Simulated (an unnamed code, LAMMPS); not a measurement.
# A ladder of settings on glassy 86SiO2-5SrO-5ZnO-5MgO (mol %) (63 atoms)

Aim: see how far forces, energy, pressure and gap of glassy 86SiO2-5SrO-5ZnO-5MgO (mol %) (63 atoms) move when the settings change, and what each change costs. A setting counts as converged where the r.m.s. difference of forces stays under 1 % of the r.m.s. force.

Method: Kohn-Sham DFT, PBE, PAW (set soft_2), plane waves, in the unnamed code.

Most raw output is cut from this account.

### Step 1. Set-up

The cell holds 63 atoms: 19 Si, 1 Sr, 1 Zn, 1 Mg and 41 O. Its edges and angles: a = 9.658 Å, b = 9.658 Å, c = 9.658 Å, α = 90.0°, β = 90.0°, γ = 90.0°. 63 atoms (19 Si, 1 Sr, 1 Zn, 1 Mg, 41 O) placed at random at 2.44 g/cm³, melted at 4000 K for 10 ps at fixed volume with the Morse and Coulomb pair potential with partial charges (Pedone, Malavasi, Menziani, Cormack and Segre, J. Phys. Chem. B 110, 11780 (2006)). Quenched from 4000 K to 300 K at 50 K/ps and fixed volume, held 10 ps at zero pressure.

Limits known from the start: The quench rate of 50 K/ps is many orders above laboratory rates, so the cell is likely richer in defects and strain than a real sample. The network of bonds at the start is that of the classical potential that made the cell, and needn't be the one that DFT or experiment would give. Only the Γ point is sampled in the main run, in a cell whose shortest periodic width is 10 Å.

### Step 2. Making the structure

A classical potential supplies the starting structure, since it reaches far longer times than DFT.

This step: classical MD, Morse and Coulomb pair potential with partial charges (Pedone, Malavasi, Menziani, Cormack and Segre, J. Phys. Chem. B 110, 11780 (2006)) (LAMMPS 22 Jul 2025 - Update 4).

The input, in.lmp:

```
# melt-quench of Si19Sr1Zn1Mg1O41
units metal
atom_style charge
boundary p p p
region box block 0 9.7631 0 9.7631 0 9.7631
create_box 5 box
mass 1 28.0850   # Si
mass 2 87.6200   # Sr
mass 3 65.3800   # Zn
mass 4 24.3050   # Mg
mass 5 15.9990   # O
create_atoms 1 random 19 497983 NULL overlap 1.5 maxtry 2000
create_atoms 2 random 1 497990 NULL overlap 1.5 maxtry 2000
create_atoms 3 random 1 497997 NULL overlap 1.5 maxtry 2000
create_atoms 4 random 1 498004 NULL overlap 1.5 maxtry 2000
create_atoms 5 random 41 498011 NULL overlap 1.5 maxtry 2000
pair_style hybrid/overlay pedone 5.5 coul/long 8.0
pair_coeff * * coul/long
pair_coeff 1 5 pedone 0.340554 2.006700 2.100000 1   # Si-O
pair_coeff 2 5 pedone 0.019623 1.886000 3.328330 3   # Sr-O
pair_coeff 3 5 pedone 0.001221 3.150679 2.851850 1   # Zn-O
pair_coeff 4 5 pedone 0.038908 2.281000 2.586153 5   # Mg-O
pair_coeff 5 5 pedone 0.042395 1.379316 3.618701 22   # O-O
set type 1 charge 2.4
set type 2 charge 1.2
set type 3 charge 1.2
set type 4 charge 1.2
set type 5 charge -1.2
kspace_style pppm 1.0e-4
neigh_modify delay 0 every 1 check yes
thermo_style custom step time temp pe press density
thermo_modify norm yes
timestep 0.002
thermo 100
# [... 15 lines left out ...]
fix md all nvt temp 4000 300 0.2
run 37000 post no
unfix md
thermo 1666
fix md all npt temp 300 300 0.2 iso 0 0 2
run 5000 post no
unfix md
write_dump all custom glass.dump id type xs ys zs modify sort id
```

Started as:

```sh
$ lmp -in in.lmp -log none -nocite
```

### Step 3. Plane-wave single point

This run is the reference for what follows, at a cutoff of 420 eV.

The input, input.yaml:

```yaml
crystal:
  lattice:
    - [9.65803, 0.0, 0.0]
    - [0.0, 9.65803, 0.0]
    - [0.0, 0.0, 9.65803]
  atoms:
    - { symbol: Si, position: [0.59397, 0.17414, 0.23684] }
    - { symbol: Si, position: [0.82084, 0.76893, 0.57564] }
    - { symbol: Si, position: [0.3463, 0.01522, 0.09929] }
    - { symbol: Si, position: [0.28656, 0.51756, 0.04625] }
    - { symbol: Si, position: [0.12174, 0.25391, 0.14602] }
    - { symbol: Si, position: [0.52758, 0.3954, 0.44986] }
    - { symbol: Si, position: [0.69443, 0.6341, 0.09787] }
    - { symbol: Si, position: [0.81172, 0.32174, 0.04242] }
[... 51 atom lines left out ...]
    - { symbol: O, position: [0.94542, 0.94112, 0.00439] }
    - { symbol: O, position: [0.49626, 0.2086, 0.85092] }
    - { symbol: O, position: [0.69744, 0.2271, 0.12176] }
    - { symbol: O, position: [0.95942, 0.25521, 0.11037] }
kpoints:
  mp_grid: { grid: [1, 1, 1] }
hamiltonian:
  xc: pbe
scf:
  occupations: { method: fixed }
output:
  forces: true
  stress: true
  populations: true
  dos:
    method: { smearing: { sigma: 0.15 } }
    de: 0.1
    projected: { site_lists: { Mg: [Mg], O: [O], Si: [Si], Sr: [Sr], Zn: [Zn] } }
  eigenvalues: true
  write_density: true
  write_potential: true
  volumetric_format: npy
  elf: true
```

Started as:

```sh
$ dft run input.yaml --threads 4 --pin off --max-ram 8192MiB --backend cpu --events-out ev --progress --plain --runs-dir out
```

Run time: 7.5 s. Hardware: 4 threads of Arm Neoverse V2, shared host; peak memory 1.1 GiB; 28 s of CPU time.

The program notes that the exchange-correlation potential is rough where the density is thin.

The run gave:

- free energy: -44191.8831 eV
- free energy per atom: -701.4585 eV/atom
- SCF cycles: 9
- pressure: 4.337 GPa
- r.m.s. force component: 1.418 eV/Å
- longest force: 5.539 eV/Å
- Fermi energy: 3.374 eV
- gap (highest filled to lowest empty level): 2.631 eV
- spilling of the projection: 0.01302

The r.m.s. force component of 1.4 eV/Å and the pressure of 4.3 GPa set the scale for the differences below.

### Step 4. Cutoff 200 eV

A lower cutoff means fewer plane waves; the question is what that does to the forces. It goes from 420 to 200 eV.

input.yaml, the sections that differ from step 3:

```yaml
output:
  forces: true
  stress: true
  populations: true
  dos:
    method: { smearing: { sigma: 0.1 } }
    de: 0.1
    projected: { site_lists: { Mg: [Mg], O: [O], Si: [Si], Sr: [Sr], Zn: [Zn] } }
  eigenvalues: true
basis:
  ecutwfc: "200 eV"
# crystal, kpoints, hamiltonian, scf: as in step 3
```

Wall time 3.3 s (4 threads); peak memory 0.53 GiB; 12 s of CPU time.

The program notes that the cutoff lies under the one recommended for these potentials.

Forces differ from the reference by 347 meV/Å r.m.s., 24 % of their size, far over a tolerance of 1 %; the energy by +4651 meV/atom, the pressure by +1.3 GPa and the gap by -0.31 eV. The setting is coarser than the default on purpose.

### Step 5. K-mesh 2×2×2

Large cells are often run on few k-points; this run checks whether the reference had enough.

input.yaml, the sections that differ from step 4:

```yaml
kpoints:
  mp_grid: { grid: [2, 2, 2] }
output:
  forces: true
  stress: true
  populations: true
  dos:
    method: { smearing: { sigma: 0.08 } }
    de: 0.1
    projected: { site_lists: { Mg: [Mg], O: [O], Si: [Si], Sr: [Sr], Zn: [Zn] } }
  eigenvalues: true
# crystal, hamiltonian, scf: as in step 4
# basis: removed
```

Elapsed: 57 s, on 4 threads; peak memory 4.8 GiB; 3.7 min of CPU time.

Forces differ from the reference by 8.9 meV/Å r.m.s., 0.63 % of their size, within a tolerance of 1 %; the energy by -2.1 meV/atom. It took 57 s and 9 cycles; the reference's time can't be set against it, since the two runs asked for unlike analyses.

### Step 6. Functional HSE06

HSE06 mixes in a quarter of exact exchange at short range, which counters self-interaction, at a higher cost.

This step: Kohn-Sham DFT, HSE06, PAW (set soft_2), plane waves (unnamed code).

input.yaml, the sections that differ from step 5:

```yaml
kpoints:
  mp_grid: { grid: [1, 1, 1] }
hamiltonian:
  xc: hse06
output:
  forces: true
  stress: true
  populations: true
  dos:
    method: { smearing: { sigma: 0.1 } }
    de: 0.1
    projected: { site_lists: { Mg: [Mg], O: [O], Si: [Si], Sr: [Sr], Zn: [Zn] } }
  eigenvalues: true
# crystal, scf: as in step 5
```

Run time: 90 s. Hardware: 4 threads; peak memory 2.2 GiB; 5.6 min of CPU time.

The program notes that the exchange threshold is loose for the stress and the SCF threshold is loose for the stress.

Forces differ from the reference by 157 meV/Å r.m.s., 11 % of their size; the pressure by -4.5 GPa and the gap by +1.5 eV. It took 90 s and 16 cycles; the reference's time can't be set against it, since the two runs asked for unlike analyses.

The run gave:

```
free energy                                      : -44200.8673 eV
free energy per atom                             : -701.6011 eV/atom
SCF cycles                                       : 16
pressure                                         : -0.1871 GPa
r.m.s. force component                           : 1.381 eV/Å
longest force                                    : 5.75 eV/Å
Fermi energy                                     : 2.194 eV
gap (highest filled to lowest empty level) : 4.149 eV
spilling of the projection                       : 0.01306
```

Length of the force by element and coordination:

```csv
element,coordination,atoms,mean length of the force (eV/Å),spread,least,most
Mg,all,1,2.22,0,2.22,2.22
O,all,41,1.87,0.999,0.653,4.47
O,2,36,1.79,0.927,0.653,4.27
O,3,5,2.43,1.27,1.09,4.47
Si,all,19,2.63,1.28,0.764,5.75
Sr,all,1,1.90,0,1.90,1.90
Zn,all,1,2.37,0,2.37,2.37
```

Löwdin charges by element and coordination (they lack the spilled electrons, 0.073 e an atom on average):

```csv
element,coordination,atoms,mean charge (e),spread,least,most
Mg,all,1,1.67,0,1.67,1.67
O,all,41,-0.864,0.0775,-1.08,-0.796
O,2,36,-0.858,0.0752,-1.08,-0.796
O,3,5,-0.903,0.0817,-1.07,-0.857
Si,all,19,1.84,0.0281,1.78,1.88
Sr,all,1,1.85,0,1.85,1.85
Zn,all,1,1.57,0,1.57,1.57
```

States in the cell by windows of 1 eV, zero at the Fermi level; the larger projections on atomic orbitals stand beside the total:

```csv
from (eV),to (eV),total,O p,Si p
-14,-12,0.0,0.0,0.0
-12,-11,3.8,2.5,0.2
-11,-10,6.8,4.6,0.3
-10,-9,8.8,6.1,0.7
-9,-8,14.4,10.4,1.8
-8,-7,18.9,13.8,3.2
-7,-6,27.4,16.2,3.7
-6,-5,15.9,12.7,1.2
-5,-4,35.7,30.8,2.3
-4,-3,41.6,38.3,1.5
-3,-2,39.3,37.0,0.9
-2,-1,27.6,26.5,0.4
-1,0,14.4,13.7,0.3
0,1,1.5,1.4,0.0
1,4,0.0,0.0,0.0
4,5,2.0,0.1,0.1
```

With fixed occupations the program's Fermi level is the highest filled level; weight inside the gap is the broadening of levels at its edges.

Between -26 and -14 eV lie 88 more states.

The levels nearest the highest filled one (over half full), pooled over k-points and spins:

```csv
level less the highest filled one (eV),occupation
-0.633,2
-0.523,2
-0.492,2
-0.28,2
-0.208,2
0,2
4.15,0
5.42,0
6.01,0
6.50,0
6.58,0
6.65,0
```

### Step 7. Support functions medium

With localised support functions most steps grow linearly with size, though the diagonalisation grows faster unless the density matrix is cut; this run measures error and cost at this size. Besides, the program derives a nominal cutoff of 464 eV for this run, against the reference's 420.

This step: Kohn-Sham DFT, PBE, PAW (set soft_2), localised support functions (medium) (unnamed code).

input.yaml, the sections that differ from step 6:

```yaml
hamiltonian:
  xc: pbe
scf:
  occupations: { method: fixed }
  eigensolver: { kind: { support_functions: { accuracy: medium } } }
  max_iter: 150
output:
  forces: true
  stress: true
  populations: true
  dos:
    method: { smearing: { sigma: 0.15 } }
    de: 0.1
    projected: { site_lists: { Mg: [Mg], O: [O], Si: [Si], Sr: [Sr], Zn: [Zn] } }
  eigenvalues: true
# crystal, kpoints: as in step 6
```

The job ended after 1.8 min (4 threads; peak memory 2.1 GiB; 6.9 min of CPU time).

The program notes that the band table was not solved further than the SCF left it and it switched symmetry off.

Keys that differ from the reference: support_functions.accuracy = "medium" and scf.max_iter = 150.

Forces differ from the reference by 0.74 meV/Å r.m.s., 0.052 % of their size, well within a tolerance of 1 %; the energy by -5.1 meV/atom. It took 1.8 min and 16 cycles; the reference's time can't be set against it, since the two runs asked for unlike analyses.

### Step 8. Support functions low

With localised support functions most steps grow linearly with size, though the diagonalisation grows faster unless the density matrix is cut; this run measures error and cost at this size.

This step: Kohn-Sham DFT, PBE, PAW (set soft_2), localised support functions (low) (unnamed code).

input.yaml, the sections that differ from step 7:

```yaml
scf:
  occupations: { method: fixed }
  eigensolver: { kind: { support_functions: { accuracy: low } } }
  max_iter: 150
output:
  forces: true
  stress: true
  populations: true
  dos:
    method: { smearing: { sigma: 0.08 } }
    de: 0.1
    projected: { site_lists: { Mg: [Mg], O: [O], Si: [Si], Sr: [Sr], Zn: [Zn] } }
  eigenvalues: true
# crystal, kpoints, hamiltonian: as in step 7
```

Elapsed: 91 s, on 4 threads; peak memory 2.1 GiB; 5.9 min of CPU time.

Keys that differ from the reference: support_functions.accuracy = "low" and scf.max_iter = 150.

Forces differ from the reference by 0.77 meV/Å r.m.s., 0.054 % of their size, well within a tolerance of 1 %; the energy by -5.1 meV/atom. It took 91 s and 14 cycles; the reference's time can't be set against it, since the two runs asked for unlike analyses.

### Step 9. Own harder PAW set (930 eV)

Another set of potentials is tried, to see how much of the result hangs on them. The valence count goes from 354 to 362 electrons, so the frozen core changes too. Besides, the cutoff goes from 420 to 930 eV.

This step: Kohn-Sham DFT, PBE, PAW (dft set), plane waves (unnamed code).

input.yaml, the sections that differ from step 8:

```yaml
hamiltonian:
  xc: pbe
  pseudopotentials: { kind: paw, source: dft }
scf:
  occupations: { method: fixed }
output:
  forces: true
  stress: true
  populations: true
  dos:
    method: { smearing: { sigma: 0.1 } }
    de: 0.1
    projected: { site_lists: { Mg: [Mg], O: [O], Si: [Si], Sr: [Sr], Zn: [Zn] } }
  eigenvalues: true
# crystal, kpoints: as in step 8
```

Wall time 28 s (4 threads); peak memory 3.1 GiB; 1.8 min of CPU time.

Keys that differ from the reference: hamiltonian.pseudopotentials.kind = "paw" and hamiltonian.pseudopotentials.source = "dft".

Forces differ from the reference by 5.0 meV/Å r.m.s., 0.35 % of their size; the pressure by -0.069 GPa. It took 28 s and 13 cycles; the reference's time can't be set against it, since the two runs asked for unlike analyses.

### Step 10. Functional HSE06

This step: Kohn-Sham DFT, HSE06, PAW (set soft_2), plane waves (unnamed code).

input.yaml, the sections that differ from step 9:

```yaml
hamiltonian:
  xc: hse06
output:
  forces: true
  stress: true
  populations: true
  dos:
    method: { smearing: { sigma: 0.15 } }
    de: 0.1
    projected: { site_lists: { Mg: [Mg], O: [O], Si: [Si], Sr: [Sr], Zn: [Zn] } }
  eigenvalues: true
# crystal, kpoints, scf: as in step 9
```

The job ended after 90 s (4 threads; peak memory 2.2 GiB; 5.6 min of CPU time).

Forces differ from the reference by 157 meV/Å r.m.s., 11 % of their size; the pressure by -4.5 GPa and the gap by +1.5 eV. It took 90 s and 16 cycles; the reference's time can't be set against it, since the two runs asked for unlike analyses.

Numbers from this run:

```
free energy                                      : -44200.8673 eV
free energy per atom                             : -701.6011 eV/atom
SCF cycles                                       : 16
pressure                                         : -0.1871 GPa
r.m.s. force component                           : 1.381 eV/Å
longest force                                    : 5.75 eV/Å
Fermi energy                                     : 2.194 eV
gap (highest filled to lowest empty level) : 4.149 eV
spilling of the projection                       : 0.01306
```

Length of the force by element and coordination:

(Unchanged from step 6.)

Löwdin charges by element and coordination (they lack the spilled electrons, 0.073 e an atom on average):

(Unchanged from step 6.)

States in the cell by windows of 1 eV, zero at the Fermi level; the larger projections on atomic orbitals stand beside the total:

```csv
from (eV),to (eV),total,O p,Si p,Zn d
-10,-9,8.6,6.0,0.7,0.0
-9,-8,14.9,10.8,1.9,0.2
-8,-7,20.3,14.6,3.4,1.4
-7,-6,25.6,15.0,3.4,6.6
-6,-5,16.6,13.4,1.3,0.8
-5,-4,36.6,31.7,2.3,0.5
-4,-3,41.8,38.5,1.5,0.2
-3,-2,39.2,36.9,0.9,0.2
-2,-1,26.2,25.1,0.4,0.1
-1,0,14.4,13.7,0.3,0.1
0,1,1.0,1.0,0.0,0.0
1,3,0.0,0.0,0.0,0.0
3,4,0.2,0.0,0.0,0.0
4,5,1.8,0.1,0.1,0.0
```

With fixed occupations the program's Fermi level is the highest filled level; weight inside the gap is the broadening of levels at its edges.

Between -26 and -10 eV lie 99 more states.

The levels nearest the highest filled one (over half full), pooled over k-points and spins:

```csv
level less the highest filled one (eV),occupation
-0.633,2
-0.523,2
-0.492,2
-0.28,2
-0.208,2
0,2
4.15,0
5.42,0
6.01,0
6.50,0
6.58,0
6.65,0
```

### Step 11. Cutoff 500 eV

A higher cutoff tests whether the basis of the reference is converged. It goes from 420 to 500 eV.

This step: Kohn-Sham DFT, PBE, PAW (set soft_2), plane waves (unnamed code).

input.yaml, the sections that differ from step 10:

```yaml
hamiltonian:
  xc: pbe
output:
  forces: true
  stress: true
  populations: true
  dos:
    method: { smearing: { sigma: 0.1 } }
    de: 0.1
    projected: { site_lists: { Mg: [Mg], O: [O], Si: [Si], Sr: [Sr], Zn: [Zn] } }
  eigenvalues: true
basis:
  ecutwfc: "500 eV"
# crystal, kpoints, scf: as in step 10
```

Elapsed: 9 s, on 4 threads; peak memory 1.2 GiB; 33 s of CPU time.

Forces differ from the reference by 0.77 meV/Å r.m.s., 0.055 % of their size, well within a tolerance of 1 %; the energy by -3.5 meV/atom and the pressure by +0.021 GPa.

### Step 12. A changed input

A doubtful change is made on purpose, to see how the program answers.

This step: Kohn-Sham DFT, PBE, PAW (set soft_2), localised support functions (low), truncated density matrix (unnamed code).

input.yaml, the sections that differ from step 11:

```yaml
scf:
  occupations: { method: fixed }
  eigensolver:
    kind:
      support_functions: { accuracy: low, density_matrix: { truncated: {} } }
  max_iter: 75
output:
  forces: true
  eigenvalues: true
  populations: true
# crystal, kpoints, hamiltonian: as in step 11
# basis: removed
```

Elapsed: 0.02 s, on 4 threads; peak memory 0.032 GiB.

The run ended with an error.

The program's message: “Error: 2 input errors — fix all and re-run”

The fault in the input: levels asked of a truncated density matrix (support_functions.accuracy = "low" and support_functions.density_matrix.truncated = {}). The fix is to ask for no levels or populations, or keep the full density matrix.

### Step 13. The ladder side by side

Differences are against the plane-wave reference (Kohn-Sham DFT, PBE, PAW (set soft_2), plane waves), whose r.m.s. force component is 1.42 eV/Å. Energies are set beside the reference only for runs with its functional, potentials and electron count. The program adds a Pulay correction for the finite basis to its stress, so pressure follows the cutoff otherwise than in a code without one. Times are for 4 threads of Arm Neoverse V2, shared host. The reference's time includes ELF and grids, which some other runs skip.

```csv
run,"Δ force, r.m.s. (meV/Å)",share of r.m.s. force (%),Δ energy (meV/atom),Δ pressure (GPa),Δ gap (eV),cycles,time,host memory (GiB)
reference,-,-,-,-,-,9,7.5 s,1.1
cutoff 200 eV,347,24.5,4651,1.26,-0.308,11,3.3 s,0.53
k-mesh 2×2×2,8.89,0.627,-2.14,0.0172,-0.002,9,57 s,4.8
functional HSE06,157,11.1,-,-4.52,1.52,16,90 s,2.2
support functions medium,0.742,0.0523,-5.12,0.0094,4.0e-4,16,1.8 min,2.1
support functions low,0.766,0.054,-5.11,0.0091,8.0e-4,14,91 s,2.1
own harder PAW set (930 eV),4.97,0.350,-,-0.0685,-0.0016,13,28 s,3.1
functional HSE06,157,11.1,-,-4.52,1.52,16,90 s,2.2
cutoff 500 eV,0.774,0.0546,-3.48,0.0205,9.0e-4,9,9 s,1.2
```

[end of part 1 of 2]

[Logs are printed without paths, hosts, clocks, repeated set-up lines and the standing remarks that a program may print on its own settings, such as how far it seeks lower states.]

[Hosts, paths, dates, database ids (printed as entryN), source tags and the programs' standing remarks are cut or masked in the printed files.]
